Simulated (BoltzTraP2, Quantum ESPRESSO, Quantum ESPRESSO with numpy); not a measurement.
# LiF (Griceite): band edges, effective masses and transport, part 4 of 4

How do electrons and holes move in LiF (Griceite)? Find the band edges, their curvature and the transport coefficients against doping.

Quantum ESPRESSO 7.5; DFT LDA, scalar-relativistic, plane waves, PseudoDojo norm-conserving pseudopotentials.

So far. Step 2 (A first look on a coarse mesh): The cell starts stretched (-6.7 GPa), and the mesh shows a gap of 8.86 eV. Step 3 (Ground state): At this level the gap is 8.86 eV on the k-mesh of the self-consistent run, which can miss the band edges.

## Step 7: Curvature at the band edges

The curvature is taken from levels at small steps around each extremum, in 13 directions and at two step lengths.

Input file bands.in:

```
&control
  verbosity = 'high'
   calculation = 'bands'
   prefix = 'x'
   outdir = './tmp'
   pseudo_dir = './pseudo'
/
&system
  nbnd = 13
   ibrav = 0
   nat = 2
   ntyp = 2
   ecutwfc = 84.0
   occupations = 'fixed'
/
&electrons
  diago_full_acc = .true.
  diago_thr_init = 1.0d-9
   conv_thr = 1.0d-12
   mixing_beta = 0.7
   electron_maxstep = 100
/
ATOMIC_SPECIES
 Li      6.9400  Li.upf
 F      18.9984  F.upf
CELL_PARAMETERS angstrom
     0.000000000    2.014000000    2.014000000
     2.014000000    0.000000000    2.014000000
     2.014000000    2.014000000    0.000000000
ATOMIC_POSITIONS crystal
 Li     0.000000000   0.000000000   0.000000000
 F      0.500000000   0.500000000   0.500000000
K_POINTS crystal
 106
   0.000000000  0.000000000  0.000000000 1
   0.000000000  0.002564304  0.002564304 1
   0.002564304  0.000000000  0.002564304 1
   0.002564304  0.002564304  0.000000000 1
   0.001813237  0.001813237  0.003626474 1
  -0.001813237  0.001813237  0.000000000 1
   0.001813237  0.003626474  0.001813237 1
  -0.001813237  0.000000000  0.001813237 1
      [... 98 more points cut here ...]
```

Command:

```sh
> OMP_NUM_THREADS=1 mpirun -n 8 pw.x -nk 8 -in bands.in > bands.out
```

What it wrote:

```text
[banner, memory and clock lines left out]
Program PWSCF v.7.5

     Atomic positions and unit cell read from directory:
     ./tmp/x.save/

     Message from routine setup:
     using ibrav=0 with symmetry is DISCOURAGED, use correct ibrav instead

     G-vector sticks info

     bravais-lattice index     =            0
     lattice parameter (alat)  =       5.3824  a.u.
     unit-cell volume          =     110.2567 (a.u.)^3
     number of atoms/cell      =            2
     number of atomic types    =            2
     number of electrons       =        10.00
     number of Kohn-Sham states=           13
     kinetic-energy cutoff     =      84.0000  Ry
     charge density cutoff     =     336.0000  Ry
     Exchange-correlation= SLA  PW   NOGX NOGC
                           (   1   4   0   0   0   0   0)

     celldm(1)=   5.382367  celldm(2)=   0.000000  celldm(3)=   0.000000
     celldm(4)=   0.000000  celldm(5)=   0.000000  celldm(6)=   0.000000

     crystal axes: (cart. coord. in units of alat)
               a(1) = (   0.000000   0.707107   0.707107 )
               a(2) = (   0.707107   0.000000   0.707107 )
               a(3) = (   0.707107   0.707107   0.000000 )

     reciprocal axes: (cart. coord. in units 2 pi/alat)
               b(1) = ( -0.707107  0.707107  0.707107 )
               b(2) = (  0.707107 -0.707107  0.707107 )
               b(3) = (  0.707107  0.707107 -0.707107 )

     PseudoPot. # 1 for Li read from file:
     ./pseudo/Li.upf
     Pseudo is Norm-conserving, Zval =  3.0
     Using radial grid of 1944 points,  4 beta functions with:
                l(1) =   0
                l(2) =   0
                l(3) =   1
                l(4) =   1

     PseudoPot. # 2 for F  read from file:
     ./pseudo/F.upf
     Pseudo is Norm-conserving + core correction, Zval =  7.0
     Using radial grid of  824 points,  5 beta functions with:
                l(1) =   0
                l(2) =   0
                l(3) =   1
                l(4) =   1
                l(5) =   2

     atomic species   valence    mass     pseudopotential
     Li                3.00     6.94000     Li( 1.00)
     F                 7.00    18.99840     F ( 1.00)

     48 Sym. Ops., with inversion, found

   Cartesian axes

     site n.     atom                  positions (alat units)
         1        Li     tau(   1) = (   0.0000000   0.0000000   0.0000000  )
         2        F      tau(   2) = (   0.7071068   0.7071068   0.7071068  )

   Crystallographic axes

     site n.     atom                  positions (cryst. coord.)
         1        Li     tau(   1) = (  0.0000000  0.0000000  0.0000000  )
         2        F      tau(   2) = (  0.5000000  0.5000000  0.5000000  )

     number of k points=   106
                       cart. coord. in units 2pi/alat
        k(    1) = (   0.0000000   0.0000000   0.0000000), wk =   0.0188679
        k(    2) = (   0.0036265  -0.0000000   0.0000000), wk =   0.0188679
        k(    3) = (  -0.0000000   0.0036265   0.0000000), wk =   0.0188679
        k(    4) = (   0.0000000  -0.0000000   0.0036265), wk =   0.0188679
        k(    5) = (   0.0025643   0.0025643  -0.0000000), wk =   0.0188679
        k(    6) = (   0.0025643  -0.0025643  -0.0000000), wk =   0.0188679
        [...]

                       cryst. coord.
        k(    1) = (   0.0000000   0.0000000   0.0000000), wk =   0.0188679
        k(    2) = (  -0.0000000   0.0025643   0.0025643), wk =   0.0188679
        k(    3) = (   0.0025643  -0.0000000   0.0025643), wk =   0.0188679
        k(    4) = (   0.0025643   0.0025643  -0.0000000), wk =   0.0188679
        k(    5) = (   0.0018132   0.0018132   0.0036265), wk =   0.0188679
        k(    6) = (  -0.0018132   0.0018132  -0.0000000), wk =   0.0188679
        [...]

     Dense  grid:    11575 G-vectors     FFT dimensions: (  32,  32,  32)

     Dynamical RAM for                 wfc:       0.28 MB

     Dynamical RAM for     wfc (w. buffer):       0.28 MB

     Dynamical RAM for           str. fact:       0.35 MB

     Dynamical RAM for           local pot:       0.00 MB

     Dynamical RAM for          nlocal pot:       0.46 MB

     Dynamical RAM for                qrad:       2.10 MB

     Dynamical RAM for          rho,v,vnew:       1.28 MB

     Dynamical RAM for           G-vectors:       0.75 MB

     Dynamical RAM for          h,s,v(r/c):       0.03 MB

     Dynamical RAM for          <psi|beta>:       0.00 MB

     Dynamical RAM for                 psi:       0.57 MB

     Dynamical RAM for                hpsi:       0.57 MB

     Dynamical RAM for      wfcinit/wfcrot:       0.57 MB

     The potential is recalculated from file :
     ./tmp/x.save/charge-density

     Starting wfcs are    6 randomized atomic wfcs +    7 random wfcs

     Band Structure Calculation
     Davidson diagonalization with overlap

     Computing kpt #:     1  of    14 on this pool

     Computing kpt #:     2  of    14 on this pool

     Computing kpt #:     3  of    14 on this pool

     Computing kpt #:     4  of    14 on this pool

     Computing kpt #:     5  of    14 on this pool

     Computing kpt #:     6  of    14 on this pool

     Computing kpt #:     7  of    14 on this pool

     Computing kpt #:     8  of    14 on this pool

     Computing kpt #:     9  of    14 on this pool

     Computing kpt #:    10  of    14 on this pool

     Computing kpt #:    11  of    14 on this pool

     Computing kpt #:    12  of    14 on this pool

     Computing kpt #:    13  of    14 on this pool

     Computing kpt #:    14  of    14 on this pool

     ethr =  1.00E-09,  avg # of iterations = 17.2

     End of band structure calculation

          k = 0.0000 0.0000 0.0000 (  1459 PWs)   bands (ev):

   -39.1795 -19.0085   0.5007   0.5007   0.5007   9.3650  23.9981  23.9981
    23.9981  24.4892  24.4892  24.4892  27.4121

          k = 0.0036-0.0000 0.0000 (  1459 PWs)   bands (ev):

   -39.1795 -19.0085   0.5005   0.5007   0.5007   9.3653  23.9904  23.9904
    23.9970  24.4864  24.4975  24.4975  27.4155

          k =-0.0000 0.0036 0.0000 (  1459 PWs)   bands (ev):

   -39.1795 -19.0085   0.5005   0.5007   0.5007   9.3653  23.9904  23.9904
    23.9970  24.4864  24.4975  24.4975  27.4155

          k = 0.0000-0.0000 0.0036 (  1459 PWs)   bands (ev):

   -39.1795 -19.0085   0.5005   0.5007   0.5007   9.3653  23.9904  23.9904
    23.9970  24.4864  24.4975  24.4975  27.4155

     [... levels at further points cut ...]
          k = 0.0209-0.0963 0.0544 (  1435 PWs)   bands (ev):

   -39.1740 -18.9749   0.2801   0.4422   0.4873   9.6141  21.8513  22.5471
    23.1686  24.2051  25.7649  26.3002  29.6847

     XML data file, pseudopotentials, collected wavefunctions
```

Wall time 1.6 s (8 MPI ranks of Arm Neoverse V2, shared host); peak memory 0.09 GiB; 12 s of CPU time.

Numbers from this step:

| Property | Result |
| --- | --- |
| gap | 8.863 eV |
| least direct gap at the extrema | 8.864 eV |

Principal masses from central differences at 0.008 and 0.03 1/Å; none where several bands meet, where no mass tensor could be fitted or where the gap at the point is too small for a parabola; 0.04 and 0.08 1/Å away from Γ, where the plane-wave count jumps with k. Band extrema:

| band | point | k1 | k2 | k3 | valleys in the zone | degeneracy | E - E_VBM (eV) | direct gap there (eV) | m1 (m_e) | m2 (m_e) | m3 (m_e) | DOS mass of one valley (m_e) | conductivity mass (m_e) | non-parabolicity (1/eV) |
| --- | --- | --- | --- | --- | --- | --- | --- | --- | --- | --- | --- | --- | --- | --- |
| conduction | Γ | 0 | 0 | 0 | 1 | 1 | 8.863 | 8.864 | 0.903 | 0.903 | 0.903 | 0.903 | 0.903 | - |
| valence | Γ-K 0.14 | 0 | 0.0533 | -0.0533 | 12 | 1 | 0 | 9.085 | - | - | - | - | - | - |

Cartesian directions of the cell. Directional masses, by row:

| band | point | branch from the edge | offset from the edge (eV) | m along 100 (m_e) | m along 010 (m_e) | m along 001 (m_e) | m along 110 (m_e) | m along 101 (m_e) | m along 011 (m_e) | m along 111 (m_e) |
| --- | --- | --- | --- | --- | --- | --- | --- | --- | --- | --- |
| conduction | Γ | 1 | 0 | 0.902 | 0.902 | 0.902 | 0.903 | 0.903 | 0.903 | 0.903 |
| valence | Γ-K 0.14 | 1 | 0 | 3.76 | 2.34 | 2.34 | 2.91 | 2.91 | 1.19 | 1.55 |
| valence | Γ-K 0.14 | 2 | 0.0617 | - | 3.62 | 3.62 | - | - | 3.92 | - |

The band alignment (eV, zero at the valence-band maximum):

|  | energy (eV) |
| --- | --- |
| conduction Γ | 8.86 |
| valence Γ-K 0.14 | 0.00 |
| valence Γ-K 0.14 | -0.06 |

The refined gap is 8.863 eV, within a few meV of the value on the ground-state mesh.

## Step 8: Boltzmann transport at constant relaxation time

Boltzmann transport with one relaxation time: doping only moves the chemical potential, and τ drops out of the Seebeck and Hall coefficients.

This step: DFT LDA, scalar-relativistic, plane waves, PseudoDojo norm-conserving pseudopotentials (Quantum ESPRESSO with numpy post-processing).

Numbers from this step:

```yaml
hole_density_of_states_mass_at_300_k: 20.1 m_e, all valleys
electron_density_of_states_mass_at_300_k: 0.907 m_e, all valleys; rough where light
gap_used: 8.863 eV
```

Rigid bands, constant relaxation time; rows that the mesh does not resolve are left out; x, y and z agree. Transport, by row, the first 40 of 48 rows:

| T (K) | doping (cm^-3, + holes) | mu - E_VBM (eV) | S x (uV/K) | sigma/tau x (1/(Ω m s)) | kappa_e/tau x (W/(m K s)) | S² sigma/tau x (W/(m K² s)) | R_H, B along z (cm³/C) | Lorenz number (1e-8 V²/K²) | conductivity mass (m_e) | minority/majority carriers | mean S with tau ~ 1/DOS (uV/K) |
| --- | --- | --- | --- | --- | --- | --- | --- | --- | --- | --- | --- |
| 300 | -1.00e21 | 9.239 | -28.7 | 2.73e19 | 1.97e14 | 2.26e10 | -0.00621 | 2.41 | 1.03 | 1.40e-155 | -15.9 |
| 300 | -3.00e20 | 9.035 | -60.3 | 8.78e18 | 6.05e13 | 3.19e10 | -0.0208 | 2.3 | 0.963 | 1.30e-151 | -38 |
| 300 | -1.00e20 | 8.941 | -115 | 3.01e18 | 1.88e13 | 3.98e10 | -0.0624 | 2.09 | 0.936 | 1.50e-149 | -83.8 |
| 300 | -3.00e19 | 8.883 | -199.4 | 9.09e17 | 5.28e12 | 3.61e10 | -0.208 | 1.94 | 0.93 | 4.50e-148 | -159.9 |
| 300 | -1.00e19 | 8.847 | -287.6 | 3.04e17 | 1.71e12 | 2.51e10 | -0.622 | 1.88 | 0.928 | 5.50e-147 | -243.7 |
| 300 | -3.00e18 | 8.813 | -388.9 | 9.12e16 | 5.08e11 | 1.38e10 | -2.08 | 1.86 | 0.927 | 6.80e-146 | -343.1 |
| 300 | -1.00e18 | 8.784 | -482.9 | 3.04e16 | 1.69e11 | 7.09e9 | -6.23 | 1.85 | 0.927 | 6.30e-145 | -436.5 |
| 300 | -1.00e17 | 8.724 | -681 | 3.04e15 | 1.68e10 | 1.41e9 | -62.3 | 1.85 | 0.927 | 6.40e-143 | -634.3 |
| 300 | 1.00e17 | 0.2593 | 1047 | 8.52e14 | 4.22e9 | 9.34e8 | 38.6 | 1.65 | 3.31 | 6.40e-143 | 1023 |
| 300 | 1.00e18 | 0.1998 | 848.6 | 8.52e15 | 4.22e10 | 6.14e9 | 3.86 | 1.65 | 3.31 | 6.40e-145 | 824.4 |
| 300 | 3.00e18 | 0.1713 | 754 | 2.56e16 | 1.27e11 | 1.45e10 | 1.29 | 1.65 | 3.31 | 7.10e-146 | 729.7 |
| 300 | 1.00e19 | 0.1402 | 650.2 | 8.52e16 | 4.23e11 | 3.60e10 | 0.386 | 1.65 | 3.31 | 6.40e-147 | 626 |
| 300 | 3.00e19 | 0.1117 | 555.6 | 2.56e17 | 1.27e12 | 7.89e10 | 0.129 | 1.65 | 3.31 | 7.00e-148 | 531.5 |
| 300 | 1.00e20 | 0.0802 | 452.1 | 8.51e17 | 4.24e12 | 1.74e11 | 0.0386 | 1.66 | 3.31 | 6.30e-149 | 428 |
| 300 | 3.00e20 | 0.0508 | 358 | 2.55e18 | 1.28e13 | 3.26e11 | 0.0128 | 1.67 | 3.32 | 6.70e-150 | 334.3 |
| 300 | 1.00e21 | 0.0161 | 256.3 | 8.42e18 | 4.35e13 | 5.53e11 | 0.00381 | 1.72 | 3.35 | 5.20e-151 | 233.6 |
| 600 | -1.00e21 | 9.233 | -56.4 | 2.72e19 | 3.75e14 | 8.63e10 | -0.0062 | 2.3 | 1.04 | 1.50e-77 | -32.2 |
| 600 | -3.00e20 | 9.022 | -112.1 | 8.66e18 | 1.10e14 | 1.09e11 | -0.0208 | 2.11 | 0.976 | 2.90e-75 | -77.5 |
| 600 | -1.00e20 | 8.914 | -186.7 | 2.95e18 | 3.45e13 | 1.03e11 | -0.0624 | 1.95 | 0.954 | 7.10e-74 | -145.9 |
| 600 | -3.00e19 | 8.833 | -282.6 | 8.93e17 | 1.00e13 | 7.13e10 | -0.208 | 1.87 | 0.947 | 1.10e-72 | -238.1 |
| 600 | -1.00e19 | 8.771 | -374.8 | 2.98e17 | 3.30e12 | 4.19e10 | -0.623 | 1.84 | 0.945 | 1.10e-71 | -329 |
| 600 | -3.00e18 | 8.706 | -477.7 | 8.95e16 | 9.85e11 | 2.04e10 | -2.08 | 1.83 | 0.944 | 1.30e-70 | -431.4 |
| 600 | -1.00e18 | 8.649 | -572.2 | 2.98e16 | 3.28e11 | 9.77e9 | -6.23 | 1.83 | 0.944 | 1.20e-69 | -525.6 |
| 600 | -1.00e17 | 8.53 | -770.5 | 2.98e15 | 3.28e10 | 1.77e9 | -62.3 | 1.83 | 0.944 | 1.20e-67 | -723.9 |
| 600 | 1.00e17 | 0.5626 | 1127 | 8.13e14 | 8.29e9 | 1.03e9 | 36.2 | 1.7 | 3.46 | 1.20e-67 | - |
| 600 | 1.00e18 | 0.4435 | 929 | 8.13e15 | 8.29e10 | 7.02e9 | 3.62 | 1.7 | 3.46 | 1.20e-69 | 897.9 |
| 600 | 3.00e18 | 0.3867 | 834.3 | 2.44e16 | 2.49e11 | 1.70e10 | 1.21 | 1.7 | 3.46 | 1.30e-70 | 803.2 |
| 600 | 1.00e19 | 0.3245 | 730.5 | 8.13e16 | 8.29e11 | 4.34e10 | 0.362 | 1.7 | 3.46 | 1.20e-71 | 699.5 |
| 600 | 3.00e19 | 0.2676 | 635.9 | 2.44e17 | 2.49e12 | 9.87e10 | 0.121 | 1.7 | 3.46 | 1.30e-72 | 604.8 |
| 600 | 1.00e20 | 0.205 | 532.2 | 8.13e17 | 8.30e12 | 2.30e11 | 0.0361 | 1.7 | 3.47 | 1.20e-73 | 501.2 |
| 600 | 3.00e20 | 0.1474 | 437.8 | 2.44e18 | 2.49e13 | 4.67e11 | 0.012 | 1.71 | 3.47 | 1.30e-74 | 406.8 |
| 600 | 1.00e21 | 0.0822 | 335.1 | 8.10e18 | 8.38e13 | 9.10e11 | 0.00359 | 1.72 | 3.48 | 1.10e-75 | 304 |
| 900 | -1.00e21 | 9.222 | -82.4 | 2.68e19 | 5.31e14 | 1.82e11 | -0.00619 | 2.2 | 1.05 | 2.10e-51 | -49.4 |
| 900 | -3.00e20 | 9 | -152.7 | 8.51e18 | 1.54e14 | 1.98e11 | -0.0208 | 2.01 | 0.993 | 1.20e-49 | -111.3 |
| 900 | -1.00e20 | 8.872 | -235 | 2.89e18 | 4.94e13 | 1.60e11 | -0.0623 | 1.9 | 0.974 | 1.90e-48 | -189.5 |
| 900 | -3.00e19 | 8.764 | -334.1 | 8.73e17 | 1.46e13 | 9.75e10 | -0.208 | 1.85 | 0.968 | 2.50e-47 | -286.6 |
| 900 | -1.00e19 | 8.674 | -427.4 | 2.92e17 | 4.83e12 | 5.33e10 | -0.623 | 1.84 | 0.966 | 2.40e-46 | -379.3 |
| 900 | -3.00e18 | 8.579 | -530.7 | 8.76e16 | 1.45e12 | 2.47e10 | -2.08 | 1.83 | 0.965 | 2.70e-45 | -482.3 |
| 900 | -1.00e18 | 8.493 | -625.2 | 2.92e16 | 4.81e11 | 1.14e10 | -6.23 | 1.83 | 0.965 | 2.50e-44 | -576.8 |
| 900 | -1.00e17 | 8.314 | -823.6 | 2.92e15 | 4.81e10 | 1.98e9 | -62.3 | 1.83 | 0.965 | 2.50e-42 | -775.1 |

Mean of the diagonal. Seebeck coefficient against p-type doping:

| p-type doping (cm^-3) | 300 K (μV/K) | 600 K (μV/K) | 900 K (μV/K) |
| --- | --- | --- | --- |
| 1.0e17 | 1047 | 1127 | 1172 |
| 1.0e18 | 849 | 929 | 974 |
| 3.0e18 | 754 | 834 | 879 |
| 1.0e19 | 650 | 730 | 776 |
| 3.0e19 | 556 | 636 | 681 |
| 1.0e20 | 452 | 532 | 577 |
| 3.0e20 | 358 | 438 | 483 |
| 1.0e21 | 256 | 335 | 379 |

Table of density of states by energy, zero at the valence-band maximum; read off at these points:

energy (eV), density of states (states/eV/cell) and a bar:
```
    -1.50       1.53 #############
    -1.25       1.61 #############
    -1.00       1.92 ################
    -0.75       3.52 #############################
    -0.50       3.51 #############################
    -0.25       3.62 ##############################
     0.00       0.71 ######
     0.25       0.00 
     0.50       0.00 
     0.75       0.00 
     1.00       0.00 
     1.25       0.00 
     1.50       0.00 
     1.75       0.00 
     2.00       0.00 
     2.25       0.00 
     2.50       0.00 
     2.75       0.00 
     3.00       0.00 
     3.25       0.00 
     3.50       0.00 
     3.75       0.00 
     4.00       0.00 
     4.25       0.00 
     4.50       0.00 
     4.75       0.00 
     5.00       0.00 
     5.25       0.00 
     5.50       0.00 
     5.75       0.00 
     6.00       0.00 
     6.25       0.00 
     6.50       0.00 
     6.75       0.00 
     7.00       0.00 
     7.25       0.00 
     7.50       0.00 
     7.75       0.00 
     8.00       0.00 
     8.25       0.00 
     8.50       0.00 
     8.75       0.00 
     9.00       0.04 
     9.25       0.07 #
     9.50       0.10 #
     9.75       0.14 #
    10.00       0.18 ##
    10.25       0.25 ##
```

Settings: bands on 24×24×24 points, 2526 star functions (5 a point), sums on 120×120×120; no shift of the gap.

The thermal density-of-states mass of electrons, 0.91 mₑ, agrees with 0.90 mₑ from the curvature and the valley count.

## Step 9: What came out

```yaml
gap: 8.863 eV, indirect
valence_band_maximum: Γ–K at 0.14
conduction_band_minimum: Γ
electron_masses_m: 0.903, 0.903, 0.903
hole_valleys: 12
hole_masses_along_100_from_the_top_branch_down_m: 3.76
hole_masses_along_111_from_the_top_branch_down_m: 1.55
seebeck_coefficient_at_300_k_n_type_1e19_cm_minus3_x_y_z: -288, -288, -288 µV/K
seebeck_coefficient_at_300_k_p_type_1e19_cm_minus3_x_y_z: 650, 650, 650 µV/K
```

What this shows: LiF (Griceite) has an indirect gap of 8.86 eV at this level, from Γ–K at 0.14 to Γ, with conductivity masses of 0.90 mₑ (from the curvature) for electrons and 3.3 mₑ (thermal average) for holes. The conduction valley is nearly isotropic. At 1e20 cm⁻³ and 300 K the power factor over τ is larger for holes, by a factor of 4.4; equal relaxation times are assumed, which favours heavy bands. Between 1e17 and 1e18 cm⁻³ the Seebeck coefficient of holes falls by 198 µV/K, the (k/e) ln 10 = 198 µV/K a decade of a non-degenerate gas. Holes in wide-gap halides tend to trap themselves and hop, and such crystals are hard to dope, so the p-type rows are formal. Semilocal functionals usually give gaps that are too small, and light masses that are too light along with them.

[Launcher and loader lines and one remark on files are left out of these logs.]

[Logs are printed without paths, hosts, clocks, repeated set-up lines and the standing remarks that a program may print on its own settings, such as how far it seeks lower states.]

[Hosts, paths, dates, database ids (printed as entryN), source tags and the programs' standing remarks are cut or masked in the printed files.]
